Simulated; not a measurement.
# GdB6: which magnetic order is lowest

Wanted: the moments of GdB6 and the energy of each order that was tried.

Calculated with an electronic-structure code; PBE with U = 6 eV on Gd f; plane-wave spin-polarised DFT, collinear, default PAW files, self-consistent single point.

Most raw output is cut from this account.

## (1) Starting point

It takes space group Pm-3m (No. 221, cubic). The conventional cell has a = 4.112 Å, b = 4.112 Å, c = 4.112 Å, α = 90.00°, β = 90.00°, γ = 90.00°. Gd has 24 B at 3.03 Å nearest. Nearest to B lie 6 B at 1.70 to 2.41 Å and 4 Gd at 3.03 Å. Farther neighbours are not listed.

Coordinates:

```cif
data_structure
_symmetry_space_group_name_H-M 'P 1'
_symmetry_Int_Tables_number 1
_cell_length_a 4.1120
_cell_length_b 4.1120
_cell_length_c 4.1120
_cell_angle_alpha 90.000
_cell_angle_beta 90.000
_cell_angle_gamma 90.000
_cell_volume 69.53
loop_
_atom_site_label
_atom_site_type_symbol
_atom_site_fract_x
_atom_site_fract_y
_atom_site_fract_z
_atom_site_occupancy
Gd1 Gd 0.00000 0.00000 0.00000 1
B2 B 0.20700 0.50000 0.50000 1
B3 B 0.50000 0.20700 0.50000 1
B4 B 0.79300 0.50000 0.50000 1
B5 B 0.50000 0.79300 0.50000 1
B6 B 0.50000 0.50000 0.20700 1
B7 B 0.50000 0.50000 0.79300 1
```

## (2) Run 1 (ferro +)

The first start has every moment pointing the same way.

Input file input.yaml:

```yaml
crystal:
  lattice:
    - [4.112, 0.0, 0.0]
    - [0.0, 4.112, 0.0]
    - [0.0, 0.0, 4.112]
  atoms:
    - { symbol: Gd, position: [0.0, 0.0, 0.0], spin: 7.0 }
    - { symbol: B, position: [0.207, 0.5, 0.5] }
    - { symbol: B, position: [0.5, 0.207, 0.5] }
    - { symbol: B, position: [0.793, 0.5, 0.5] }
    - { symbol: B, position: [0.5, 0.793, 0.5] }
    - { symbol: B, position: [0.5, 0.5, 0.207] }
    - { symbol: B, position: [0.5, 0.5, 0.793] }
magnetization:
  spin_polarized: true
kpoints:
  mp_grid: { grid: [10, 10, 10] }
hamiltonian:
  xc: pbe
  hubbard: { sites: [{ species: Gd, l: f, u_eff: 6.0 }] }
scf:
  occupations: { method: fermi_dirac, width: 0.05 }
  lower_state_search: "off"
checkpoint:
  write: ground.run
  compress: false
  write_wavefunctions: false
  write_every: 100000
```

Launch:

```console
> dft run input.yaml --threads 4 --pin off --max-ram 8192MiB --backend cpu --events-out ev --progress --plain --runs-dir out
```

It took 5.4 s on 4 threads of Arm Neoverse V2, shared host; peak memory 0.52 GiB; 18 s of CPU time.

Site moment by atom:

```csv
atom,site moment (μB)
Gd1,7.04
B2,0.00
B3,0.00
B4,0.00
B5,0.00
B6,0.00
B7,0.00
```

The run ends ferromagnetic, with moments up to 7.04 μB.

## (3) Start 2: antiferro q=(1/2,1/2,1/2) +−

Wavevectors q are in fractions of the reciprocal vectors of the first cell as typed.

Opposed moments come next; the k mesh has the same density, so that energies compare.

The cell is doubled to 14 atoms to hold this order.

input.yaml, the sections that differ from step 2:

```yaml
crystal:
  lattice:
    - [8.224, 0.0, 0.0]
    - [4.112, 4.112, 0.0]
    - [4.112, 0.0, 4.112]
  atoms:
    - { symbol: Gd, position: [0.0, 0.0, 0.0], spin: 7.0 }
    - { symbol: Gd, position: [0.5, 0.0, 0.0], spin: -7.0 }
    - { symbol: B, position: [0.6035, 0.5, 0.5] }
    - { symbol: B, position: [0.1035, 0.5, 0.5] }
    - { symbol: B, position: [0.8965, 0.207, 0.5] }
    - { symbol: B, position: [0.3965, 0.207, 0.5] }
    - { symbol: B, position: [0.8965, 0.5, 0.5] }
    - { symbol: B, position: [0.3965, 0.5, 0.5] }
    - { symbol: B, position: [0.6035, 0.793, 0.5] }
    - { symbol: B, position: [0.1035, 0.793, 0.5] }
    - { symbol: B, position: [0.8965, 0.5, 0.207] }
    - { symbol: B, position: [0.3965, 0.5, 0.207] }
    - { symbol: B, position: [0.6035, 0.5, 0.793] }
    - { symbol: B, position: [0.1035, 0.5, 0.793] }
kpoints:
  mp_grid: { grid: [5, 10, 10] }
# magnetization, hamiltonian, scf, checkpoint: as in step 2
```

Elapsed: 5.7 s, on 4 threads; peak memory 0.87 GiB.

Site moment by atom:

| atom | site moment (μB) |
| --- | --- |
| Gd1 | 7.06 |
| Gd2 | -7.06 |
| B3 | 0.00 |
| B4 | 0.00 |
| B5 | 0.00 |
| B6 | 0.00 |
| B7 | 0.00 |
| B8 | 0.00 |
| B9 | 0.00 |
| B10 | 0.00 |
| B11 | 0.00 |
| B12 | 0.00 |
| B13 | 0.00 |
| B14 | 0.00 |

The run ends antiferromagnetic, with moments up to 7.06 μB, 1.00 meV an atom below the first run in free energy.

## (4) Run 3 (antiferro q=(0,0,1/2) +−)

The density is converged from the given moments; the state reached depends on that start.

The cell is doubled to 14 atoms to hold this order.

This run holds the same structure in another cell (a 8.224 → 4.112 Å, b 5.815 → 4.112 Å, c 5.815 → 8.224 Å, α 60.0 → 90.0°, β 45.0 → 90.0°, γ 45.0 → 90.0°).

input.yaml, the sections that differ from step 3:

```yaml
crystal:
  lattice:
    - [4.112, 0.0, 0.0]
    - [0.0, 4.112, 0.0]
    - [0.0, 0.0, 8.224]
  atoms:
    - { symbol: Gd, position: [0.0, 0.0, 0.0], spin: 7.0 }
    - { symbol: Gd, position: [0.0, 0.0, 0.5], spin: -7.0 }
    - { symbol: B, position: [0.207, 0.5, 0.25] }
    - { symbol: B, position: [0.207, 0.5, 0.75] }
    - { symbol: B, position: [0.5, 0.207, 0.25] }
    - { symbol: B, position: [0.5, 0.207, 0.75] }
    - { symbol: B, position: [0.793, 0.5, 0.25] }
    - { symbol: B, position: [0.793, 0.5, 0.75] }
    - { symbol: B, position: [0.5, 0.793, 0.25] }
    - { symbol: B, position: [0.5, 0.793, 0.75] }
    - { symbol: B, position: [0.5, 0.5, 0.1035] }
    - { symbol: B, position: [0.5, 0.5, 0.6035] }
    - { symbol: B, position: [0.5, 0.5, 0.3965] }
    - { symbol: B, position: [0.5, 0.5, 0.8965] }
kpoints:
  mp_grid: { grid: [10, 10, 5] }
# magnetization, hamiltonian, scf, checkpoint: as in step 3
```

Elapsed: 14 s, on 4 threads; peak memory 1.2 GiB; 53 s of CPU time.

Site moment by atom:

```
atom  site moment (μB)
 Gd1              7.07
 Gd2             -7.07
  B3              0.00
  B4              0.00
  B5              0.00
  B6              0.00
  B7              0.00
  B8              0.00
  B9              0.00
 B10              0.00
 B11             -0.01
 B12              0.01
 B13              0.01
 B14             -0.01
```

The run ends antiferromagnetic, with moments up to 7.07 μB, 1.14 meV an atom below the first run in free energy.

## (5) Order 4, typed as antiferro q=(0,1/2,1/2) +−

This order needs a doubled cell of 14 atoms.

This run holds the same structure in another cell (b 4.112 → 8.224 Å, c 8.224 → 5.815 Å, α 90.0 → 45.0°).

input.yaml, the sections that differ from step 4:

```yaml
crystal:
  lattice:
    - [4.112, 0.0, 0.0]
    - [0.0, 8.224, 0.0]
    - [0.0, 4.112, 4.112]
  atoms:
    - { symbol: Gd, position: [0.0, 0.0, 0.0], spin: 7.0 }
    - { symbol: Gd, position: [0.0, 0.5, 0.0], spin: -7.0 }
    - { symbol: B, position: [0.207, 0.0, 0.5] }
    - { symbol: B, position: [0.207, 0.5, 0.5] }
    - { symbol: B, position: [0.5, 0.8535, 0.5] }
    - { symbol: B, position: [0.5, 0.3535, 0.5] }
    - { symbol: B, position: [0.793, 0.0, 0.5] }
    - { symbol: B, position: [0.793, 0.5, 0.5] }
    - { symbol: B, position: [0.5, 0.1465, 0.5] }
    - { symbol: B, position: [0.5, 0.6465, 0.5] }
    - { symbol: B, position: [0.5, 0.1465, 0.207] }
    - { symbol: B, position: [0.5, 0.6465, 0.207] }
    - { symbol: B, position: [0.5, 0.8535, 0.793] }
    - { symbol: B, position: [0.5, 0.3535, 0.793] }
kpoints:
  mp_grid: { grid: [10, 5, 10] }
# magnetization, hamiltonian, scf, checkpoint: as in step 4
```

The job ended after 15 s (4 threads; peak memory 1.3 GiB; 57 s of CPU time).

The run ends antiferromagnetic, with moments up to 7.06 μB, 1.49 meV an atom below the first run in free energy.

## (6) Energies of the orders

Lowest of the starts tried; no proof of the ground state. Ranking, by row:

```csv
typed order,final state,order kept,energy over the lowest (meV an atom),energy (meV a magnetic atom),largest moment (μB),net moment (μB a cell),atoms
"antiferro q=(0,1/2,1/2) +-",antiferromagnetic,yes,0,0,7.064,0,14
"antiferro q=(0,0,1/2) +-",antiferromagnetic,yes,0.353,2.471,7.068,0,14
"antiferro q=(1/2,1/2,1/2) +-",antiferromagnetic,yes,0.488,3.418,7.063,0,14
ferro +,ferromagnetic,yes,1.492,10.44,7.044,7.104,7
```

## (7) Do the couplings give these energies?

Couplings from a run on the lowest state (constrained moments), the nearest shells, then any above a tenth of the largest J:

| pair | distance (Å) | mean J (meV) | range within the shell (meV) |
| --- | --- | --- | --- |
| Gd–Gd | 4.11 | -0.848 | 0.0083 |
| Gd–Gd | 5.82 | -0.489 | 0.023 |
| Gd–Gd | 7.12 | 0.0638 | 0 |
| Gd–Gd | 8.22 | 0.221 | 0.034 |
| Gd–Gd | 9.19 | 0.0877 | 0 |

With E = −Σ J e·e over ordered pairs, summed pair by pair out to 10.07 Å, the orders cost (meV a magnetic atom):

```
                 typed order  self-consistent  from the couplings
  antiferro q=(0,1/2,1/2) +-              0.0                 0.0
    antiferro q=(0,0,1/2) +-              2.5                 3.2
antiferro q=(1/2,1/2,1/2) +-              3.4                 5.8
                     ferro +             10.4                10.7
```

## (8) Summary of results

- lowest state found: antiferromagnetic (typed antiferro q=(0,1/2,1/2) +−)
- largest site moment in that state: 7.06 μB
- net moment a cell in that state: 0 μB
- next state: antiferromagnetic, 2.47 meV a magnetic atom higher

Of the runs that finished, the antiferromagnetic state from the start «antiferro q=(0,1/2,1/2) +−» lies lowest, with moments up to 7.06 μB, 2.5 meV a magnetic atom below the next, another antiferromagnetic state. The moments on Gd change by no more than 1 % between the orders, so they keep their size. A coupling run on the lowest state with moments reads a negative rotation (-4.2 meV a cell at q = (-0.50, 0.40, -0.50) of its cell, a point of a coarse mesh), so another order, collinear or not, may lie lower; for orders in the ranking the self-consistent energies outweigh this reading. The couplings rank the orders as the self-consistent runs do; the largest miss is 2.37 meV, on an order at 3.42 meV.

Caveats: Only free energies at a smearing of 0.05 eV are compared; with states at the Fermi level the differences shift at zero width. Only 4 distinct collinear end states were compared; further patterns, canted and longer-period orders are not in the ranking. The cell is a database entry; whether it is the phase that this substance takes at low temperature was not checked, so the results belong to this structure alone. The program's own search for lower states was off in the run that this rests on. The 4f shell is half filled, so it carries no orbital moment to first order.

[Logs and program files are shortened in this print: banners, set-up blocks, solver, clock and traceback lines can be left out without a mark of their own.]

[Logs are printed without paths, hosts, clocks, repeated set-up lines and the standing remarks that a program may print on its own settings, such as how far it seeks lower states.]

[Hosts, paths, dates, database ids (printed as entryN), source tags and the programs' standing remarks are cut or masked in the printed files.]

[Where a cell is said to come from a database of computed structures, the database is the Materials Project.]
